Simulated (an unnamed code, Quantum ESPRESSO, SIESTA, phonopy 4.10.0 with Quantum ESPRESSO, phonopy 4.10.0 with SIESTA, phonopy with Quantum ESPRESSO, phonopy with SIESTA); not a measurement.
# C (Diamond): what a setting does to phonons from forces

Which setting is enough for the force constants of C (Diamond)?

Program: Quantum ESPRESSO 7.5. Level of theory: DFT LDA, plane waves, GBRV ultrasoft pseudopotentials (first level). Results are calculated unless marked as measured.

## 1. Set-up

The structure is cubic, space group Fd-3m (No. 227). Conventional cell: a = 3.567 Å, b = 3.567 Å, c = 3.567 Å, α = 90.00°, β = 90.00°, γ = 90.00°. Nearest to C lie 4 C at 1.54 Å.

Coordinates:

```cif
data_structure
_symmetry_space_group_name_H-M 'P 1'
_symmetry_Int_Tables_number 1
_cell_length_a 2.5221
_cell_length_b 2.5221
_cell_length_c 2.5221
_cell_angle_alpha 60.000
_cell_angle_beta 60.000
_cell_angle_gamma 60.000
_cell_volume 11.34
loop_
_atom_site_label
_atom_site_type_symbol
_atom_site_fract_x
_atom_site_fract_y
_atom_site_fract_z
_atom_site_occupancy
C1 C 0.50000 0.50000 0.50000 1
C2 C 0.25000 0.25000 0.25000 1
```

## 2. A probe with smearing

A cheap run with smearing and empty bands tells whether the crystal has a gap, which sets the smearing width and the k meshes later on.

This step: DFT LDA, scalar-relativistic, plane waves, PAW; PAW set soft_1 (unnamed code).

The input, input.yaml:

```yaml
crystal:
  lattice:
    - [-1.78337, 0.0, 1.78337]
    - [0.0, 1.78337, 1.78337]
    - [-1.78337, 1.78337, 0.0]
  atoms:
    - { symbol: C, position: [0.5, 0.5, 0.5] }
    - { symbol: C, position: [0.25, 0.25, 0.25] }
kpoints:
  mp_grid: { grid: [8, 8, 8] }
hamiltonian:
  xc: lda
  pseudopotentials: { kind: paw, paw: { folder: soft_1 }, xc_functional: pbe }
scf:
  occupations: { method: gaussian, width: 0.1 }
output:
  forces: true
  stress: true
  eigenvalues: true
```

On the command line:

```sh
dft run input.yaml --threads 2 --pin off --max-ram 5120MiB --backend cpu --events-out ev --progress --plain --runs-dir out
```

Numbers of over 12 decimals in the logs are rounded to 6 here.

Log:

```text
Engine: dft, aarch64-unknown-linux-gnu
Pseudopotentials: kind: paw
Pseudopotential: C, paw, valence charge 4, recommended cutoff 420 eV (normal), soft_1/C.paw
Functional definition: SPW92
  exchange = slater_x
  correlation = pw_c
Crystal: 2 atoms, lattice volume = 11.344 Å³
Basis set: ecut = 420 eV, 229 PW (Γ)
Bands: 8, of which v1, the nominal top of the filled ones, is band 4 counted from 1 (3 counted from 0)
Symmetry: 48 space group operations
Space group: Fd-3m (ITA 227), of the structure as read, at distance tolerance 2.2e-5 Å
k-points: 29 of 512
Non-local potential: C, projectors of the file, l = 0: 2, l = 1: 2, l = 2: 1
PAW form: soft (Blöchl's): semilocal exchange-correlation on the pseudo side does not see the compensation charge
PAW frozen core: C, regenerated for the run's functional, and the local potential with it (the file was generated under x = pbe(κ = 0.804, μ = 0.219515), c = pbe(β = 0.066725))
[...]
E_ewald      = -347.961363
  E_core_change = 0.125665  (= ΣΔE_core)
  E_smearing   = -0.000000  (= −TS)
  E_closure    = 0.000000  (closes the sum)
  Σ components = -485.975572   (vs F -485.975572, Δ=0.00e0)
--- Forces (eV/Å), atoms counted from 1 ---
  atom   1  C     -0.00000000    -0.00000000    -0.00000000
  atom   2  C      0.00000000    -0.00000000    -0.00000000
  max |Σ_I F_I| component: 2.04e-16 eV/Å
--- Stress (GPa, compression-positive) ---
      -13.191412       0.000000      -0.000000
        0.000000     -13.191412      -0.000000
        0.000000       0.000000     -13.191412
  P = ⅓ Tr σ = -13.1914 GPa (-131.914 kbar)
--- Band table (eV; the first three rows and the last of 29) ---
  k-point 0: bands = ["-8.2429", "13.0937", "13.0937", "13.0937", "18.6328", "18.6328", "18.6328", "26.5699"]
  k-point 1: bands = ["-7.8108", "10.7026", "12.4417", "12.4417", "19.4850", "19.4850", "19.9290", "26.8680"]
  k-point 2: bands = ["-6.5271", "6.5545", "11.3485", "11.3485", "20.8146", "20.8146", "21.2697", "27.6251"]
  k-point 28: bands = ["1.3049", "1.3049", "4.7283", "4.7283", "23.5364", "23.5364", "25.3956", "25.3956"]
[key lines of the parts left out:]
SCF converged after 6 iterations
Free energy (F): -485.975572 eV
Fermi energy:    15.146378 eV
```

It took 1.6 s on 2 threads of Arm Neoverse V1, shared host; peak memory 0.28 GiB; 1.1 s of CPU time.

Worked out from the results:

| Property | Result |
| --- | --- |
| pressure | -13.19 GPa |
| gap on the k-mesh | 4.107 eV |
| volume per atom | 5.672 Å³ |

A gap of 4.1 eV opens on this mesh, so the crystal is taken as an insulator; the start stands at -13 GPa.

## 3. The level's own cell, Quantum ESPRESSO LDA

A level has its own equilibrium cell, which is sought here; levels that aren't relaxed below take the first one's cell. Plane waves with GBRV ultrasoft potentials: the basis doesn't move with the atoms and converges with the cutoff.

This step: DFT LDA, plane waves, GBRV ultrasoft pseudopotentials (Quantum ESPRESSO 7.5).

The input, relax.py:

```python
import os
import numpy as np
from ase.io import read, write
from ase.calculators.espresso import Espresso, EspressoProfile
from ase.constraints import FixSymmetry
from ase.optimize import BFGS
from ase.filters import FrechetCellFilter

def calculator(label):
    return Espresso(profile=EspressoProfile(command='mpirun -n 2 pw.x -nk 2', pseudo_dir=os.path.abspath('pseudo')), directory=label,
                    pseudopotentials={'C': 'C.upf'}, kpts=(10, 10, 10),
                    input_data=dict(ecutwfc=61.0, ecutrho=366.0, occupations='smearing', smearing='gaussian', degauss=0.002, conv_thr=1e-10,
                                    mixing_beta=0.7, electron_maxstep=200, tprnfor=True, tstress=True))

atoms = read('POSCAR')
atoms.set_constraint(FixSymmetry(atoms, symprec=1e-3))
atoms.calc = calculator('relax')
opt = BFGS(FrechetCellFilter(atoms), trajectory='relax.traj')
if not opt.run(fmax=0.002, steps=80):
    raise RuntimeError('relaxation not converged')
print('cell', atoms.cell.cellpar().round(4), 'volume per atom', round(atoms.get_volume() / len(atoms), 4))
```

The input, POSCAR:

```
C 
 1.0000000000000000
    -1.7833699999999999    0.0000000000000000    1.7833699999999999
     0.0000000000000000    1.7833699999999999    1.7833699999999999
    -1.7833699999999999    1.7833699999999999    0.0000000000000000
 C  
   2
Direct
  0.5000000000000000  0.5000000000000000  0.4999999999999999
  0.2500000000000000  0.2500000000000000  0.2500000000000000
```

On the command line:

```sh
python relax.py
```

Log:

```text
[clock times left out]
Step          Energy          fmax
BFGS:    0     -313.702791        0.450170
BFGS:    1     -313.709926        0.302244
BFGS:    2     -313.715521        0.007252
BFGS:    3     -313.715534        0.000132
cell [ 2.4979  2.4979  2.4979 60.     60.     60.    ] volume per atom 5.5103
```

Hardware: 2 MPI ranks.

Step by step:

```csv
step,energy less that of the first step (eV),volume (Å³)
1,0.0000,11.34
2,-0.0071,11.23
3,-0.0127,11.02
4,-0.0127,11.02
```

```csv
"conventional cell, symmetrised",before,after,change
a (Å),3.567,3.533,-1.0 %
b (Å),3.567,3.533,-1.0 %
c (Å),3.567,3.533,-1.0 %
volume (Å³/atom),5.67,5.51,-2.8 %
```

Final coordinates:

```cif
data_structure
_symmetry_space_group_name_H-M 'P 1'
_symmetry_Int_Tables_number 1
_cell_length_a 2.4979
_cell_length_b 2.4979
_cell_length_c 2.4979
_cell_angle_alpha 60.000
_cell_angle_beta 60.000
_cell_angle_gamma 60.000
_cell_volume 11.02
loop_
_atom_site_label
_atom_site_type_symbol
_atom_site_fract_x
_atom_site_fract_y
_atom_site_fract_z
_atom_site_occupancy
C1 C 0.50000 0.50000 0.50000 1
C2 C 0.25000 0.25000 0.25000 1
```

Numbers from this step:

```
volume per atom : 5.510 Å³
```

The cutoff is raised for this step, since the stress converges more slowly than the forces and a low one would shrink the cell.

## 4. Displaced cells, Quantum ESPRESSO LDA (own cell)

At the zone centre all cells move alike, so single atoms of the unit cell are moved, by 0.02 Å along the few directions that symmetry leaves unlike. A plane-wave run of another program serves as the yardstick of the series.

The input, forces.py:

```python
import os
import numpy as np
from ase.io import read, write
from ase.calculators.espresso import Espresso, EspressoProfile
from glob import glob

def calculator(label):
    return Espresso(profile=EspressoProfile(command='mpirun -n 2 pw.x -nk 2', pseudo_dir=os.path.abspath('pseudo')), directory=label,
                    pseudopotentials={'C': 'C.upf'}, kpts=(10, 10, 10),
                    input_data=dict(ecutwfc=45.0, ecutrho=270.0, occupations='smearing', smearing='gaussian', degauss=0.002, conv_thr=1e-10,
                                    mixing_beta=0.7, electron_maxstep=200, tprnfor=True, tstress=False))

forces = []
for name in sorted(glob('POSCAR-*')):
    atoms = read(name, format='vasp')
    atoms.calc = calculator(name.replace('POSCAR', 'disp'))
    forces.append(atoms.get_forces())
    print(name, 'energy', round(atoms.get_potential_energy(), 6), 'eV  largest force', round(float(abs(forces[-1]).max()), 5), 'eV/A', flush=True)
np.save('forces.npy', np.array(forces))
```

The input, POSCAR:

```
C 
 1.0000000000000000
    -1.7662758999999992    0.0000000000000000    1.7662758999999995
     0.0000000000000000    1.7662758999999997    1.7662758999999999
    -1.7662758999999992    1.7662758999999992    0.0000000000000000
 C  
   2
Direct
  0.5000000000000000  0.5000000000000000  0.5000000000000000
  0.2500000000000000  0.2500000000000000  0.2500000000000000
```

The input, displace.py:

```python
import phonopy
from phonopy.interface.calculator import read_crystal_structure, write_supercells_with_displacements

cell, info = read_crystal_structure('POSCAR', interface_mode='vasp')
ph = phonopy.Phonopy(cell, supercell_matrix=[1, 1, 1], primitive_matrix='P')
ph.generate_displacements(distance=0.02)
write_supercells_with_displacements('vasp', ph.supercell, ph.supercells_with_displacements)
ph.save('phonopy_disp.yaml')
print(len(ph.supercells_with_displacements), 'displaced supercells of', len(ph.supercell), 'atoms')
```

On the command line:

```sh
python displace.py
python forces.py
```

Log:

```text
POSCAR-001 energy -313.704531 eV  largest force 0.54649 eV/A
```

The largest force component is 0.55 eV/Å. The forces are taken at 45 Ry, well under the cutoff of the relaxation, so they carry a larger basis error.

## 5. From forces to phonons, Quantum ESPRESSO LDA (own cell)

Forces over shifts give the constants, symmetry fills in the rest, and the drift of the forces is removed so that the acoustic modes vanish at Γ.

The input, phonons.py:

```python
import numpy as np
import phonopy

ph = phonopy.load('phonopy_disp.yaml', produce_fc=False, is_nac=False)
f = np.load('forces.npy')
ph.forces = f - f.mean(axis=1, keepdims=True)
ph.produce_force_constants()
ph.symmetrize_force_constants()
ph.run_qpoints([[0, 0, 0]])
print('THz', np.round(ph.qpoints.frequencies[0], 3))
ph.set_irreps([0, 0, 0], degeneracy_tolerance=0.05)
ph.show_irreps()
```

On the command line:

```sh
python phonons.py
```

Log:

```text
THz [-0.     0.     0.    39.657 39.657 39.657]

-------------------------------
  Irreducible representations
-------------------------------
q-point: [0. 0. 0.]
Point group: m-3m
Point group at q-point: m-3m

Original rotation matrices:

     1         2         3         4         5         6
 --------  --------  --------  --------  --------  --------
  1  0  0   1  1  1   0  1  0   0  0 -1   0  0  1  -1  0  0
  0  1  0   0  0 -1   1  0  0   1  1  1  -1 -1 -1   0 -1  0
  0  0  1  -1  0  0  -1 -1 -1   0 -1  0   1  0  0   1  1  1

     7         8         9        10        11        12
 --------  --------  --------  --------  --------  --------
 -1 -1 -1   0 -1  0   0  0  1  -1  0  0  -1 -1 -1   0 -1  0
  0  0  1  -1  0  0   0  1  0   0  0 -1   1  0  0   1  1  1
  0  1  0   0  0 -1  -1 -1 -1   0 -1  0   0  0  1  -1  0  0

    13        14        15        16        17        18
 --------  --------  --------  --------  --------  --------
  1  0  0   1  1  1   0  1  0   0  0 -1  -1 -1 -1   0 -1  0
 -1 -1 -1   0 -1  0   0  0  1  -1  0  0   0  1  0   0  0 -1
  0  1  0   0  0 -1   1  0  0   1  1  1   1  0  0   1  1  1

    19        20        21        22        23        24
 --------  --------  --------  --------  --------  --------
  0  0  1  -1  0  0   0  1  0   0  0 -1   1  0  0   1  1  1
  1  0  0   1  1  1  -1 -1 -1   0 -1  0   0  0  1  -1  0  0
  0  1  0   0  0 -1   0  0  1  -1  0  0  -1 -1 -1   0 -1  0

    25        26        27        28        29        30
 --------  --------  --------  --------  --------  --------
 -1  0  0  -1 -1 -1   0 -1  0   0  0  1   0  0 -1   1  0  0
  0 -1  0   0  0  1  -1  0  0  -1 -1 -1   1  1  1   0  1  0
  0  0 -1   1  0  0   1  1  1   0  1  0  -1  0  0  -1 -1 -1

    31        32        33        34        35        36
 --------  --------  --------  --------  --------  --------
  1  1  1   0  1  0   0  0 -1   1  0  0   1  1  1   0  1  0
[...]
37        38        39        40        41        42
 --------  --------  --------  --------  --------  --------
[...]
43        44        45        46        47        48
 --------  --------  --------  --------  --------  --------
[...]
Transformation matrix:

-0.500  0.000 -0.500
 0.000  0.500  0.500
 0.500  0.500  0.000

Rotation matrices after transformation matrix:

     E        C4       C4^2       C4       C4^2       C2
 --------  --------  --------  --------  --------  --------
[...]
C4^2       C2        C3        C2        C3        C4
 --------  --------  --------  --------  --------  --------
[...]
C3        C2        C3        C4        C3        C4
 --------  --------  --------  --------  --------  --------
[...]
C3        C2        C3        C2        C3        C4
 --------  --------  --------  --------  --------  --------
[...]
i        S4        sgh       S4        sgh       sgd
 --------  --------  --------  --------  --------  --------
[...]
sgh       sgd       S6        sgd       S6        S4
 --------  --------  --------  --------  --------  --------
[...]
0 -1  0  -1  0  0  -1  0  0   0  1  0   1  0  0   0 -1  0
  0  0  1   0  0  1   0 -1  0  -1  0  0   0  1  0   1  0  0

    S6        sgd       S6        S4        S6        S4
 --------  --------  --------  --------  --------  --------
  0  0  1   0  0  1   0  0  1   0  0  1   0 -1  0  -1  0  0
 -1  0  0   0  1  0   1  0  0   0 -1  0   0  0 -1   0  0 -1
  0  1  0   1  0  0   0 -1  0  -1  0  0  -1  0  0   0  1  0

    S6        sgd       S6        sgd       S6        S4
 --------  --------  --------  --------  --------  --------
  0  1  0   1  0  0   0  1  0   1  0  0   0 -1  0  -1  0  0
  0  0 -1   0  0 -1   0  0  1   0  0  1   0  0  1   0  0  1
  1  0  0   0 -1  0  -1  0  0   0  1  0   1  0  0   0 -1  0

Character table:

  1 (  -0.000): T1u
    ( 3,   0.0) ( 1,   0.0) ( 1, 180.0) ( 1,   0.0) ( 1, 180.0) ( 1, 180.0)
    ( 1, 180.0) ( 1, 180.0) ( 0,   0.0) ( 1, 180.0) ( 0,   0.0) ( 1,   0.0)
    ( 0,   0.0) ( 1, 180.0) ( 0,   0.0) ( 1,   0.0) ( 0,   0.0) ( 1,   0.0)
    ( 0,   0.0) ( 1, 180.0) ( 0,   0.0) ( 1, 180.0) ( 0,   0.0) ( 1,   0.0)
    ( 3, 180.0) ( 1, 180.0) ( 1,   0.0) ( 1, 180.0) ( 1,   0.0) ( 1,   0.0)
    ( 1,   0.0) ( 1,   0.0) ( 0,   0.0) ( 1,   0.0) ( 0,   0.0) ( 1, 180.0)
    ( 0,   0.0) ( 1,   0.0) ( 0,   0.0) ( 1, 180.0) ( 0,   0.0) ( 1, 180.0)
    ( 0,   0.0) ( 1,   0.0) ( 0,   0.0) ( 1,   0.0) ( 0,   0.0) ( 1, 180.0)

  4 (  39.657): T2g
    ( 3,   0.0) ( 1, 180.0) ( 1, 180.0) ( 1, 180.0) ( 1, 180.0) ( 1,   0.0)
    ( 1, 180.0) ( 1,   0.0) ( 0,   0.0) ( 1,   0.0) ( 0,   0.0) ( 1, 180.0)
    ( 0,   0.0) ( 1,   0.0) ( 0,   0.0) ( 1, 180.0) ( 0,   0.0) ( 1, 180.0)
    ( 0,   0.0) ( 1,   0.0) ( 0,   0.0) ( 1,   0.0) ( 0,   0.0) ( 1, 180.0)
    ( 3,   0.0) ( 1, 180.0) ( 1, 180.0) ( 1, 180.0) ( 1, 180.0) ( 1,   0.0)
    ( 1, 180.0) ( 1,   0.0) ( 0,   0.0) ( 1,   0.0) ( 0,   0.0) ( 1, 180.0)
    ( 0,   0.0) ( 1,   0.0) ( 0,   0.0) ( 1, 180.0) ( 0,   0.0) ( 1, 180.0)
    ( 0,   0.0) ( 1,   0.0) ( 0,   0.0) ( 1,   0.0) ( 0,   0.0) ( 1, 180.0)
```

Worked out from the results:

```
highest optical zone-centre mode (no LO-TO term) : 1323 cm⁻¹
lowest optical zone-centre mode                  : 1323 cm⁻¹
```

No LO-TO term; unit eigenvectors of the mass-weighted matrix. Modes at Γ:

```csv
mode,frequency (cm⁻¹),symmetry
1,0.0,T1u
2,0.0,T1u
3,0.0,T1u
4,1322.8,T2g
5,1322.8,T2g
6,1322.8,T2g
```

Displacements in mode 4 (1322.8 cm⁻¹), the largest set to 1:
```
C1   0.00  0.76  1.00
C2   0.00 -0.76 -1.00
```

The lowest optical mode at Γ lies at 1323 cm⁻¹.

## 6. Displaced cells, energy shift 0.001 Ry

The energy shift sets how far the orbitals reach: a small one means longer, softer and dearer orbitals. Strictly confined atomic orbitals (DZP) keep the basis small; forces then carry an error of the basis and a ripple from the real-space grid.

This step: DFT LDA, numerical atomic orbitals (DZP), PseudoDojo norm-conserving pseudopotentials converted to PSML (SIESTA 5.4.2).

The input, forces.py:

```python
import os
import numpy as np
from ase.io import read, write
from ase.units import Rydberg
from ase.calculators.siesta import Siesta
from ase.calculators.siesta.parameters import Species
from glob import glob

def calculator(label):
    return Siesta(label='siesta', directory=label, command='mpirun -n 2 siesta < PREFIX.fdf > PREFIX.out', xc='PW92', basis_set='DZP',
                  energy_shift=0.001 * Rydberg, mesh_cutoff=800 * Rydberg, spin='non-polarized', pseudo_path=os.path.abspath('pseudo'), symlink_pseudos=True,
                  species=[Species(symbol=e, basis_set='DZP', pseudopotential=e + '.psml') for e in ['C']],
                  fdf_arguments={'kgrid.MonkhorstPack': ['10 0 0 0.0', '0 10 0 0.0', '0 0 10 0.0'], 'SCF.DM.Tolerance': 1e-6, 'MaxSCFIterations': 200, 'SCF.MustConverge': True,
                                 'ElectronicTemperature': '0.01 eV', 'SCF.Mixer.Weight': 0.2, 'SCF.Mixer.History': 8, 'Diag.ParallelOverK': True,
                                 'Grid.CellSampling': ['0.5 0.5 0.0', '0.5 0.0 0.5', '0.0 0.5 0.5']})

forces = []
for name in sorted(glob('POSCAR-*')):
    atoms = read(name, format='vasp')
    atoms.calc = calculator(name.replace('POSCAR', 'disp'))
    forces.append(atoms.get_forces())
    print(name, 'energy', round(atoms.get_potential_energy(), 6), 'eV  largest force', round(float(abs(forces[-1]).max()), 5), 'eV/A', flush=True)
np.save('forces.npy', np.array(forces))
```

POSCAR is that of step 4.

displace.py is that of step 4.

On the command line:

```sh
python displace.py
python forces.py
```

Log:

```text
POSCAR-001 energy -327.927515 eV  largest force 0.58491 eV/A
```

The largest force component is 0.58 eV/Å.

## 7. Force constants by phonopy, energy shift 0.001 Ry

phonons.py is that of step 5.

On the command line:

```sh
python phonons.py
```

Log:

```text
THz [-0.     0.     0.    41.026 41.026 41.026]

-------------------------------
  Irreducible representations
-------------------------------
q-point: [0. 0. 0.]
Point group: m-3m
Point group at q-point: m-3m

Original rotation matrices:

     1         2         3         4         5         6
 --------  --------  --------  --------  --------  --------
  1  0  0   1  1  1   0  1  0   0  0 -1   0  0  1  -1  0  0
  0  1  0   0  0 -1   1  0  0   1  1  1  -1 -1 -1   0 -1  0
  0  0  1  -1  0  0  -1 -1 -1   0 -1  0   1  0  0   1  1  1

     7         8         9        10        11        12
 --------  --------  --------  --------  --------  --------
[...]
13        14        15        16        17        18
 --------  --------  --------  --------  --------  --------
[...]
37        38        39        40        41        42
[...]
43        44        45        46        47        48
[...]
Transformation matrix:

-0.500  0.000 -0.500
 0.000  0.500  0.500
 0.500  0.500  0.000

[...]
C4^2       C2        C3        C2        C3        C4
[...]
C3        C2        C3        C4        C3        C4
[...]
C3        C2        C3        C2        C3        C4
[...]
i        S4        sgh       S4        sgh       sgd
[...]
sgh       sgd       S6        sgd       S6        S4
[...]
S6        sgd       S6        S4        S6        S4
 --------  --------  --------  --------  --------  --------
[...]
S6        sgd       S6        sgd       S6        S4
 --------  --------  --------  --------  --------  --------
[...]
0  0 -1   0  0 -1   0  0  1   0  0  1   0  0  1   0  0  1
  1  0  0   0 -1  0  -1  0  0   0  1  0   1  0  0   0 -1  0

Character table:

  1 (  -0.000): T1u
    ( 3,   0.0) ( 1,   0.0) ( 1, 180.0) ( 1,   0.0) ( 1, 180.0) ( 1, 180.0)
    ( 1, 180.0) ( 1, 180.0) ( 0,   0.0) ( 1, 180.0) ( 0,   0.0) ( 1,   0.0)
    ( 0,   0.0) ( 1, 180.0) ( 0,   0.0) ( 1,   0.0) ( 0,   0.0) ( 1,   0.0)
[...]
4 (  41.026): T2g
[...]
( 0,   0.0) ( 1,   0.0) ( 0,   0.0) ( 1, 180.0) ( 0,   0.0) ( 1, 180.0)
    ( 0,   0.0) ( 1,   0.0) ( 0,   0.0) ( 1,   0.0) ( 0,   0.0) ( 1, 180.0)
```

The highest optical mode goes from 1323 cm⁻¹ in the first run to 1368 cm⁻¹ in the same cell.

## 8. The two compared: Quantum ESPRESSO LDA GBRV ultrasoft 45 (own cell) and SIESTA LDA DZP, shift 0.001 Ry

Both runs label their modes, so like is set beside like.

Numbers from this step:

* root-mean-square difference: 45.68 cm⁻¹
* largest difference: 45.68 cm⁻¹

Optical modes, paired by symmetry label. Frequencies side by side, by row:

```csv
q (reciprocal lattice),mode,Quantum ESPRESSO LDA GBRV ultrasoft 45 (own cell) (cm⁻¹),"SIESTA LDA DZP, shift 0.001 Ry (cm⁻¹)"
0 0 0,4,1323,1368
0 0 0,5,1323,1368
0 0 0,6,1323,1368
```

The largest difference on the solved modes is 45.7 cm⁻¹, 3.5 % of the first level's highest frequency, on a mode that goes from 1323 to 1368 cm⁻¹.

[end of part 1 of 2]

[Host names and launcher messages were left out of these logs when they were recorded.]

[Logs are printed without paths, hosts, clocks, repeated set-up lines and the standing remarks that a program may print on its own settings, such as how far it seeks lower states.]

[Hosts, paths, dates, database ids (printed as entryN), source tags and the programs' standing remarks are cut or masked in the printed files.]
